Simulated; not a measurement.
# The substitutional impurity Pb_Al in AlGaN2 (P3m1) at charge 0, part 2 of 2

Wanted: the geometry of Pb_Al at charge 0 in AlGaN2 (P3m1), and the states that it brings. We take a cell of 72 host atoms with 1 Al taken out and 1 Pb put in.

Plane-wave PAW DFT, PBEsol; relaxation and single points of a defect supercell.

So far: The structure; Relaxation, PBEsol.

## 3. Levels and charges at this geometry

Level of this step: plane-wave PAW DFT, PBEsol; single point of a neutral defect supercell on the structure relaxed with PBEsol.

The relaxed structure is kept and the sampling changed to a 2×2×2 shifted mesh. This run also reports how far each state near the gap is spread, and the spin density at the nuclei.

The sampling is now a 2×2×2 shifted mesh.

File q0_M1.point/input.yaml:

```yaml
crystal:
  checkpoint: "../q0_M1.relax.run"
  host: checkpoint
basis:
  ecutwfc: 420
  xc_grid: 2
hamiltonian:
  xc: pbesol
kpoints:
  mp_grid: { grid: [2, 2, 2], shift: [0.5, 0.5, 0.5] }
magnetization:
  spin_polarized: true
  initial_magnetization: 1
  spin_locking: { lock_magnetization: hard }
scf:
  occupations: { method: fermi_dirac, width: 0.01 }
  max_iter: 60
output:
  forces: true
  eigenvalues: true
  charged_corrections:
    epsilon: [5.11, 5.11, 5.28]
    static_epsilon: [9.11, 9.11, 10.27]
    defect_position: [0.666667, 0.666667, 0.499765]
  eigenstates: { localisation: true }
  populations: true
  efg: {}
  band_densities: [{ bands: [v1, v1] }, { bands: [c1, c1] }]
  write_density: true
  write_potential: true
  volumetric_format: npy
checkpoint:
  read: "../q0_M1.relax.run"
  write: "../q0_M1.point.run"
  compress: false
  write_wavefunctions: false
  write_every: 100000
```

Run with:

```console
$ dft run input.yaml --threads 4 --pin off --max-ram 7536MiB --backend cpu --events-out ev --progress --plain --runs-dir out
```

Numbers of over 12 decimals in the logs are rounded to 6 here.

The log of the run:

```text
[...]
crystal.checkpoint: the structure is that of <dir>, a `relax` run, at its step 9: its result, under pbesol at a charge of 0 e; 72 atoms read, 0 with a starting moment; crystal.structure_sha256 for this input is
Pb: output.efg is read without spin–orbit coupling, which moves field gradients at and beside such atoms by some per cent and up to a factor of two; PAW files take it under magnetization.noncollinear and magnetization.spin_orbit
[...]
Crystal: 72 atoms, lattice volume = 786.622 Å³
Basis set: ecut = 420 eV, 15335 PW (Γ), exchange–correlation on 128×128×144 points (8 copies of the dense FFT grid, shifted against one another)
Bands: 312, of which v1, the nominal top of the filled ones, is band 240 counted from 1 (239 counted from 0)
Symmetry: 1 space group operations
[...]
k-points: 4 of 8 (time reversal used)
[...]
Starting moments: Σ|m| = 1 μB on 72 of 72 sites; this step starts from the density that it was given
[...]
SCF iter   8: F=-101741.946677 eV  HF=-101741.946677 eV  |F-HF|=3.03e-9  |Δ(HF+E_count)|=   3.58e-8  Δρ=8.21e-7 (↑8.21e-7 ↓7.99e-7)  dr2=1.39e-8  dr2_m=3.10e-10  M=1.000 μB ∫|m|=1.146 μB  ethr=2.09e-11  ⟨swp⟩=12.0  Hψ=16669  notcnv=0
SCF 1 converged in 8 iterations: F = -101741.946677 eV  dr2 = 1.39e-8
[...]
SCF converged after 8 iterations
Stability checked in part: among states of this total moment the steps that led to this state did not find it unstable. No probe was made; neither looks for a lower state of another moment (fixed_total_moment; see scf.lower_state_search)
Magnetization: 1.0000 μB (240.0000 up, 239.0000 down)
Absolute magnetization: 1.1044 μB (∫|ρ↑−ρ↓|, with the PAW one-centre terms)
[...]
Per-site moments (μB) at R_I (Å): [(1.9970012842369204e-5, 0.768123), (8.739487237633347e-5, 0.796860), (0.000470143, 0.784404), [... 69 left out ...]
Free energy (F): -101741.946677 eV
[...]
Internal energy: -101741.946677 eV  (E = F + TS)
E sigma→0 (E₀):  -101741.946677 eV
Fermi energy:    11.130632 (↑ 11.695475, ↓ 9.955631) eV
[...]
--- Forces (eV/Å), atoms counted from 1 ---
  atom   1  Al     0.07068770    -0.00229521     0.02277812
  atom   2  Ga     0.01222408    -0.00703875     0.00819504
  [... 14 atoms left out ...]
  atom  17  Al     0.01752735    -0.01099523     0.01162550
  [... 15 atoms left out ...]
  atom  33  Al     0.03763376    -0.05738323     0.02329912
  [... 5 atoms left out ...]
  atom  39  N      0.02713239     0.09763468    -0.01829124
  [... 1 atom left out ...]
  atom  41  Al     0.01110880    -0.01144154     0.00672432
  [... 5 atoms left out ...]
  atom  47  N     -0.03789373     0.02519508    -0.05038774
  [... 1 atom left out ...]
  atom  49  Al     0.01450585    -0.00469064     0.00662902
  [... 7 atoms left out ...]
  atom  57  Al     0.01850916    -0.00508696     0.01236049
  [... 7 atoms left out ...]
  atom  65  Pb     0.01544986    -0.00939568    -0.00303873
  [... 2 atoms left out ...]
  atom  68  N     -0.00209478    -0.00551198    -0.01831024
  [... 2 atoms left out ...]
  atom  71  N     -0.07874067    -0.07516872    -0.01239277
  [... 1 atom left out ...]
  max |Σ_I F_I| component: 3.07e-4 eV/Å
--- PAW observables at the nuclei: V_zz in 10²¹ V/m², potentials from the cell's mean, atoms counted from 1 ---
  [... 32 lines on atoms farther from the defect left out ...]
  atom  17  Al V_zz =    +0.865684   η = 0.9891   by run symmetry: allowed
            electrostatic potential = -1233.050170 V   contact ρ = 10040.250774 e/Å³   contact ρ_s (e/Å³): all electrons -0.024154, valence -0.024107
  [... 30 lines on atoms farther from the defect left out ...]
  atom  33  Al V_zz =    -0.892232   η = 0.8687   by run symmetry: allowed
[...]
atom  39  N  V_zz =    -2.004675   η = 0.7800   by run symmetry: allowed
[...]
atom  41  Al V_zz =    +0.854127   η = 0.9153   by run symmetry: allowed
[...]
atom  47  N  V_zz =    -2.008194   η = 0.8497   by run symmetry: allowed
[...]
atom  49  Al V_zz =    +0.851600   η = 0.9154   by run symmetry: allowed
[...]
atom  57  Al V_zz =    +0.866868   η = 0.9790   by run symmetry: allowed
[...]
atom  65  Pb V_zz =    +5.349924   η = 0.0512   by run symmetry: allowed
[...]
atom  68  N  V_zz =    -0.306874   η = 0.0026   by run symmetry: allowed
[...]
atom  71  N  V_zz =    -2.005733   η = 0.7761   by run symmetry: allowed
[...]
--- Band table (eV; the first three rows and the last of 8) ---
[...]
[... further k-points left out ...]
--- Löwdin populations: 72 sites ---
  site symbol       q [e]    m [muB]
     0     Al      1.9205     0.0008
     1     Ga     12.2724     0.0005
  [... 14 atoms left out ...]
    16     Al      1.9209     0.0006
  [... 15 atoms left out ...]
    32     Al      1.9205     0.0008
  [... 5 atoms left out ...]
    38      N      5.8794     0.1710
  [... 1 atom left out ...]
    40     Al      1.9198     0.0008
  [... 5 atoms left out ...]
    46      N      5.8798     0.1576
  [... 1 atom left out ...]
    48     Al      1.9199     0.0008
  [... 7 atoms left out ...]
    56     Al      1.9209     0.0006
  [... 7 atoms left out ...]
    64     Pb     12.9540     0.1900
  [... 2 atoms left out ...]
    67      N      5.7423     0.1966
  [... 2 atoms left out ...]
    70      N      5.8794     0.1716
  [... 1 atom left out ...]
  spilling = 0.003906 (of n_electrons = 479.000000)
--- Band densities, each state counted as filled ---
  window                                       electrons  max residual (eV)  cut levels
  bands: [v1, v1]                    1.000000 + 1.000000             4.7e-5           0
  bands: [c1, c1]                    1.000000 + 1.000000             4.6e-5           0
```

It took 3.1 min on 4 threads of Arm Neoverse V2, shared host; peak memory 4.9 GiB; 12 min of CPU time.

Reading the cycles: dr2 is the Hartree energy of the density residual (eV), the measure of convergence; HF is the Harris–Foulkes estimate of the energy, which meets the free energy F at convergence.

Under PBEsol at a 2×2×2 shifted mesh the largest force component on this structure is 0.10 eV/Å.

From eigenstates.tsv, first k-point; energies on the run's zero. The participation number counts the atoms that a state is spread over, of 72; bands count from 0.

| spin | band | energy (eV) | occupation | participation | largest share on | share |
| --- | --- | --- | --- | --- | --- | --- |
| down | 233 | 8.160 | 1.00 | 40.5 | N40 | 0.05 |
| down | 234 | 8.208 | 1.00 | 35.4 | N68 | 0.06 |
| down | 235 | 8.259 | 1.00 | 41.7 | N60 | 0.05 |
| down | 236 | 8.286 | 1.00 | 37.3 | N8 | 0.06 |
| down | 237 | 8.440 | 1.00 | 32.2 | N68 | 0.08 |
| down | 238 | 8.506 | 1.00 | 38.3 | N68 | 0.06 |
| down | 239 | 11.415 | 0.00 | 7.7 | Pb65 | 0.21 |
| down | 240 | 12.891 | 0.00 | 59.9 | Pb65 | 0.04 |
| down | 241 | 13.173 | 0.00 | 53.8 | Pb65 | 0.06 |
| down | 242 | 13.328 | 0.00 | 46.2 | Pb65 | 0.08 |
| down | 243 | 13.501 | 0.00 | 61.8 | Pb65 | 0.04 |
| up | 234 | 8.184 | 1.00 | 34.5 | N28 | 0.06 |
| up | 235 | 8.229 | 1.00 | 42.8 | N60 | 0.04 |
| up | 236 | 8.260 | 1.00 | 40.6 | N8 | 0.06 |
| up | 237 | 8.382 | 1.00 | 40.5 | N68 | 0.05 |
| up | 238 | 8.472 | 1.00 | 38.8 | N56 | 0.05 |
| up | 239 | 11.002 | 1.00 | 7.4 | Pb65 | 0.21 |
| up | 240 | 12.851 | 0.00 | 54.2 | Pb65 | 0.05 |
| up | 241 | 13.117 | 0.00 | 50.1 | Pb65 | 0.08 |
| up | 242 | 13.256 | 0.00 | 34.7 | Pb65 | 0.11 |
| up | 243 | 13.466 | 0.00 | 61.2 | Pb65 | 0.04 |
| up | 244 | 13.587 | 0.00 | 60.1 | Pb65 | 0.04 |

Under PBEsol at the first k-point of a 2×2×2 shifted mesh, the highest filled state is spin up, spread over 7 of 72 atoms, and the lowest empty one, 0.41 eV above it, is spin down, spread over 8 of 72 atoms.

Valence electrons by atom (Löwdin), nearest atoms first, with the excess over far atoms of the same element, which can also hold differences between inequivalent host sites (the log counts sites from 0):

```csv
atom,distance from the centre (Å),electrons,excess
Pb65,0.06,12.954,-
N47,2.19,5.880,-0.002
N39,2.21,5.879,-0.002
N71,2.21,5.879,-0.002
N68,2.31,5.742,-0.139
Al41,3.19,1.920,0.014
Al49,3.19,1.920,0.014
Al57,3.19,1.921,0.015
```

The largest moments in the atoms' spheres: N68 0.16, N71 0.13, N39 0.13, N47 0.12, Pb65 0.09, N7 0.01 μB.

Contact couplings A = (2/3) μ0 ge μB gN μN ρs / (2S h), for each element's most abundant magnetic isotope:

```csv
atom,isotope,distance from the centre (Å),contact spin density (e/Å³),A (MHz)
Pb65,207Pb,0.06,147,20626.5
N68,14N,2.31,1.02,49.0
N71,14N,2.21,0.795,38.1
N39,14N,2.21,0.795,38.1
N47,14N,2.19,0.779,37.3
Ga66,69Ga,3.24,-0.143,-22.8
Ga34,69Ga,3.24,-0.143,-22.8
Ga42,69Ga,3.24,-0.142,-22.7
Ga70,69Ga,3.20,-0.0864,-13.8
Ga38,69Ga,3.20,-0.0859,-13.7
```

Spin density in the ac plane at fractional y = 0.667, through the centre, with atoms of Al and N and Pb within 0.45 Å of it.

Ten even steps from '_' (-0.09 e/Å³) to '@' (0.42 e/Å³), each cell a mean:
```
....................................................
....................................................
....................................................
....................................................
....................................................
....................................................
....................................................
....................................................
....................................................
................................::::::..............
..............................::::::::::............
..............................::..____::............
............................::::..__..::::..........
............................::::::::::::::..........
....................................................
................................::--::..............
..............................::==@@**::............
................................::==::..............
................................::==--..............
................................::::::..............
..................................::................
....................................................
....................................................
....................................................
```
Columns run along a (9.4 Å), rows up along c (10.2 Å). Atoms in or near the plane, at fractional coordinates: Al at (0.01, 0.50), N at (0.00, 0.31), Al at (0.00, 0.00), N at (0.00, 0.82), Al at (0.33, 0.50), N at (0.33, 0.31), Al at (0.33, 0.00), N at (0.33, 0.82), Pb at (0.67, 0.49), N at (0.67, 0.27), Al at (0.67, 0.00), N at (0.67, 0.81).

Valence density in the ac plane at fractional y = 0.667, through the centre, with atoms of Al and N and Pb within 0.45 Å of it. It is the smooth field of the valence electrons, not physical close to the nuclei.

Values in units of 1e0 e/Å³, 13 rows by 16 columns, each cell a mean:
```
0.2 0.2 0.1 0.2 0.2 0.2 0.2 0.2 0.2 0.2 0.2 0.2 0.2 0.2 0.2 0.2
1.8 0.5 0.1 0.2 0.9 1.9 0.8 0.2 0.1 0.5 1.6 1.2 0.3 0.1 0.3 1.3
3.0 0.9 0.3 0.4 1.6 3.1 1.4 0.4 0.3 0.9 2.9 2.3 0.5 0.3 0.5 2.2
0.5 0.3 0.3 0.3 0.4 0.6 0.3 0.3 0.3 0.3 0.6 0.5 0.3 0.3 0.3 0.4
0.1 0.1 0.2 0.2 0.1 0.1 0.1 0.2 0.2 0.1 0.2 0.1 0.1 0.2 0.2 0.1
0.1 0.3 0.4 0.4 0.2 0.1 0.2 0.3 0.3 0.6 2.2 1.7 0.4 0.3 0.3 0.2
0.1 0.2 0.3 0.3 0.1 0.1 0.1 0.2 0.3 1.6 7.0 5.3 0.8 0.2 0.2 0.1
0.6 0.2 0.1 0.1 0.4 0.7 0.4 0.1 0.1 0.5 1.7 1.4 0.3 0.1 0.2 0.5
2.8 0.8 0.2 0.3 1.4 3.1 1.4 0.3 0.2 0.5 1.5 1.1 0.3 0.1 0.4 2.3
1.7 0.6 0.3 0.4 0.9 1.9 0.9 0.4 0.3 0.9 3.0 2.4 0.5 0.3 0.4 1.4
0.2 0.2 0.2 0.2 0.2 0.2 0.2 0.2 0.2 0.3 0.6 0.5 0.2 0.2 0.2 0.2
0.1 0.2 0.3 0.3 0.2 0.1 0.2 0.3 0.3 0.2 0.1 0.1 0.2 0.3 0.2 0.1
0.1 0.3 0.4 0.4 0.2 0.1 0.2 0.4 0.4 0.3 0.1 0.1 0.3 0.4 0.4 0.1
```
Columns run along a (9.4 Å), rows up along c (10.2 Å). Atoms in or near the plane, at fractional coordinates: Al at (0.01, 0.50), N at (0.00, 0.31), Al at (0.00, 0.00), N at (0.00, 0.82), Al at (0.33, 0.50), N at (0.33, 0.31), Al at (0.33, 0.00), N at (0.33, 0.82), Pb at (0.67, 0.49), N at (0.67, 0.27), Al at (0.67, 0.00), N at (0.67, 0.81).

Electrostatic potential energy in the ac plane at fractional y = 0.667, through the centre, with atoms of Al and N and Pb within 0.45 Å of it. With pseudopotentials it is smooth inside the atoms' cores, unlike the true potential.

Values in eV, 13 rows by 16 columns, each cell a mean:
```
 -2   0  10   8  -3  -2  -3   9  11   1  -3  -4   6  11   6  -4
-13   8  12  12   2 -15   4  11  11   9 -11  -4  11  11  11  -5
-35   1   5   7 -12 -37  -8   6   5   2 -35 -25   7   4   7 -23
  8   9   2   5   9   7  10   5   4   9   7   9   8   3   8   9
 10  11  11  11  11  10  11  11  11  11   9  10  11  11  11  11
 -3   3  10   9   0  -3   1  10  10  -4 -21 -18   3  11   8  -2
  2  -4   9   6  -5   3  -5   8   8 -22 -20 -25 -10  10   3  -3
 -2   6  11  10   3  -3   4  11  10  -1 -17 -15   4  11   9   1
-32   4  10  10  -8 -35  -8  10  10   9  -9  -3  10  10  10 -23
-13   6   1   4   1 -16   1   4   3   2 -36 -25   7   2   6  -7
 12  10   7   8  11  12  11   7   7  10   6   8  10   6   9  11
  4   9  11  11   7   3   7  11  11   9   3   5  10  12  10   5
 -1  -2  10   7  -4   0  -4   8  10  -2  -1  -3   3  10   4  -4
```
Columns run along a (9.4 Å; values clipped at the 3rd and 97th percentile), rows up along c (10.2 Å). Atoms in or near the plane, at fractional coordinates: Al at (0.01, 0.50), N at (0.00, 0.31), Al at (0.00, 0.00), N at (0.00, 0.82), Al at (0.33, 0.50), N at (0.33, 0.31), Al at (0.33, 0.00), N at (0.33, 0.82), Pb at (0.67, 0.49), N at (0.67, 0.27), Al at (0.67, 0.00), N at (0.67, 0.81).

From the caveats of place-levels on the PBEsol run of this state at a 2×2×2 shifted mesh, each cut to its opening words:

- charge 0 (1 μB): its displacements don't fall off away from the defect: farther atoms stand 0.017 Å off the host's places

## 4. What came out

* charge: 0
* total moment: 1.00 μB, locked in the input
* energy gained in the first finished relaxation of this state as set up: 6.22 eV, from the randomly displaced start
* largest displacement from the ideal sites: 0.42 Å
* neighbours of Pb65: N 2.22, N 2.23, N 2.23, N 2.26, Al 3.18, Al 3.18, Ga 3.19, Ga 3.19, Al 3.19, Al 3.19, Al 3.20, Al 3.20, Ga 3.20 Å
* move of Pb65 off its site: 0.06 Å
* highest filled state at the first k-point: spin up, spread over 7 of 72 atoms
* lowest empty state at the first k-point: 0.41 eV above it, spin down, spread over 8 of 72 atoms
* largest moment in an atom's sphere: 0.16 μB on N68
* largest contact hyperfine coupling: 20626 MHz (207Pb, Pb65)

**Reading.** At charge 0 the cell relaxes by 6.22 eV from its start (a figure that depends in part on that start) in its first finished relaxation; after the last one (PBEsol) atoms stand up to 0.42 Å from the ideal sites; at the first k-point the highest filled state is spread over 7 of 72 atoms and the lowest empty one lies 0.41 eV above it. place-levels (PBEsol) holds charge 0 at 1 μB, and puts (0/−1) at 2.26 eV above the valence top, with a gap of 2.82 eV. The energy fell by 6.224 eV from the randomly displaced start; against the sites as typed, N68 ends farthest off, by 0.42 Å, once the mean shift is taken out. What this leaves open: PBEsol makes the gap too small and tends to spread out bound carriers; spin–orbit coupling, which can matter with heavy atoms, is left out.

[Logs are printed without paths, hosts, clocks, repeated set-up lines and the standing remarks that a program may print on its own settings, such as how far it seeks lower states.]

[Hosts, paths, dates, database ids (printed as entryN), source tags and the programs' standing remarks are cut or masked in the printed files.]

[A defect's name tells the site on which it was built; relaxed atoms can leave that site.]

[For some hosts the program warned that the k-mesh of the response run may be too coarse for force constants and the static dielectric constant; such warnings are not shown here.]
